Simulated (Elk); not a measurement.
# Spin spirals in NaVSe2 by the generalised Bloch theorem

Wanted: E(q) for NaVSe2 and its minimum.

Method: LDA (von Barth-Hedin) with U = 2.82 eV, J = 0.90 eV on V d; all-electron APW+lo, Dirac cores, scalar-relativistic bands, in Elk 11.2.3 (patched build).

This is a report of a sequence of runs, with most program output left out.

**1. Starting point**

It takes space group R-3m (No. 166, trigonal). The conventional cell has a = 3.763 Å, b = 3.763 Å, c = 20.312 Å, α = 90.00°, β = 90.00°, γ = 120.00°. Nearest to Na lie 6 Se at 2.94 Å. Nearest to V lie 6 Se at 2.59 Å. Nearest to Se lie 3 V at 2.59 Å and 3 Na at 2.94 Å. Farther neighbours and most contacts between anions are not listed.

The cell comes from a database of computed structures and need not be the stable phase.

The settings of this session are not all sound (see the inputs), so it shows what such settings give, not the properties of the crystal.

**2. The state at q = 0**

The energies of all spirals count from this run, made with the same spinor basis and mesh so that errors cancel. A Hubbard term is added for the open shell, at a value in common use.

The moments start as ferro +, in the xy plane (a flat spiral, cone angle 90°).

The last three numbers of an atom's line are a seed field in its sphere. It points against the wanted moment and shrinks by the factor reducebf each loop.

Input file elk.in:

```
tasks
  0

xctype
  5

rgkmax
  7.0

nempty
  5

swidth
  0.003

reducebf
  0.6

epsengy
  1e-06

maxscl
  100

lmaxi
  3

spinsprl
  .true.

spinpol
  .true.

vqlss
  0.000000 0.000000 0.000000

sppath
  './'

avec
  3.55557126258 2.05281002567 12.79447547608
  -3.55557126258 2.05281002567 12.79447547608
  0.00000000000 -4.10562005116 12.79447547608

atoms
  3
  'Na.in'
  1
  0.5000000000 0.5000000000 0.5000000000   0.000000 0.000000 0.000000
  'V.in'
  1
  0.0000000000 0.0000000000 0.0000000000   -0.200000 0.000000 0.000000
  'Se.in'
  2
  0.2638869000 0.2638869000 0.2638869000   0.000000 0.000000 0.000000
  0.7361131000 0.7361131000 0.7361131000   0.000000 0.000000 0.000000

ngridk
  8 8 8

dft+u
  1 1
  2 2 0.103633 0.033074
```

Started as:

```
$ OMP_NUM_THREADS=4 elk
```

Wall time 4.4 min (4 threads of Arm Neoverse V2, shared host); peak memory 0.32 GiB; 17 min of CPU time.

Spin moment in the muffin-tin sphere by atom:

```
atom  x (μB)  y (μB)  z (μB)  size
 Na1    0.00    0.00    0.00  0.00
  V2    1.83    0.00    0.00  1.83
 Se3   -0.01    0.00    0.00  0.01
 Se4   -0.01    0.00    0.00  0.01
```

This step gave:

```
density of states at the Fermi level : 0.3495 states/eV/cell
moment between the spheres           : 0.1973, 0, 0 μB
magnetization                        : 2.002, 0.00122, 0 μB
final state                          : ferromagnetic
```

After 25 cycles the largest moment stands at 1.83 μB.

**3. One pass at q = (0.25, 0.25, 0.25)**

One diagonalisation in the potential of q = 0; by the force theorem the spiral's energy is the band energy with the smearing's entropy term, less that of a like pass at q = 0. The total energy that such a pass prints is not self-consistent and is not used.

Changes to elk.in since step 2:

```diff
@@ -1,3 +1,3 @@
 tasks
-  0
+  1
 
@@ -22,3 +22,3 @@
 maxscl
-  100
+  1
 
@@ -34,3 +34,3 @@
 vqlss
-  0.000000 0.000000 0.000000
+  0.250000 0.250000 0.250000
 
@@ -51,3 +51,3 @@
   1
-  0.0000000000 0.0000000000 0.0000000000   -0.200000 0.000000 0.000000
+  0.0000000000 0.0000000000 0.0000000000   -0.000200 0.000000 0.000000
   'Se.in'
```

Started as:

```
$ OMP_NUM_THREADS=4 elk
```

Run time: 20 s. Hardware: 4 threads; peak memory 0.31 GiB; 79 s of CPU time.

This step gave:

```yaml
magnetization: 2.003, 0.001245, 0 μB
final_state: spiral
largest_moment: 1.826 μB
```

Moments of a spiral are printed for the first cell, in the frame that turns with it; over the crystal the turning parts cancel.

By that sum this spiral lies +0.7 meV a seeded atom from q = 0.

**4. One pass at q = (0.5, 0.5, 0.5)**

Changes to elk.in since step 3:

```diff
@@ -34,3 +34,3 @@
 vqlss
-  0.250000 0.250000 0.250000
+  0.500000 0.500000 0.500000
```

Started as:

```
$ OMP_NUM_THREADS=4 elk
```

Run time: 20 s. Hardware: 4 threads; peak memory 0.32 GiB.

Read from the output:

- magnetization: 1.997, 0.00122, 0 μB
- final state: spiral
- largest moment: 1.825 μB

By that sum this spiral lies +2.8 meV a seeded atom from q = 0.

**5. E(q)**

Wavevectors, in fractions of the reciprocal vectors: (0, 0, 0); (0.25, 0.25, 0.25); (0.5, 0.5, 0.5); (0.75, 0.25, 0.5); (0.5, -0.25, 0.25); (0.5, 0, 0). The path runs through Γ, T, near H2, near H0, L.

Energy less that at q = 0, frozen potential against path:

```
path (Å⁻¹)  energy less that at q = 0, frozen potential (meV a seeded atom)
      0.00                                                                0
      0.23                                                            0.652
      0.46                                                             2.81
      1.30                                                             7.48
      1.87                                                             17.2
      2.71                                                             14.2
```

The magnon energy 4 dE/(M sin²θ), frozen potential by path:

```
path (Å⁻¹)  magnon energy 4 dE/(M sin²θ), frozen potential (meV)
      0.00                                                     0
      0.23                                                  1.30
      0.46                                                  5.62
      1.30                                                  14.9
      1.87                                                  34.4
      2.71                                                  28.5
```

**6. Results**

```yaml
lowest_point: (0, 0, 0), 0 meV a seeded atom (frozen potential)
highest_point: (0.5, -0.25, 0.25), 17.2 meV a seeded atom
```

In words: No spiral on the path lies under the state at q = 0; the dearest costs 17.2 meV a seeded atom. The force theorem is exact for small turns only; a flat spiral at large q turns neighbours far. The magnon energies are adiabatic and undamped; from flat spirals they are a Heisenberg estimate. The mesh is the same for all points and was not tested: differences of a few meV, and of some ten in a metal, can be noise.

[Logs and program files are shortened in this print: banners, set-up blocks, solver, clock and traceback lines can be left out without a mark of their own.]

[Logs are printed without paths, hosts, clocks, repeated set-up lines and the standing remarks that a program may print on its own settings, such as how far it seeks lower states.]

[Hosts, paths, dates, database ids (printed as entryN), source tags and the programs' standing remarks are cut or masked in the printed files.]

[Where a cell is said to come from a database of computed structures, the database is the Materials Project.]
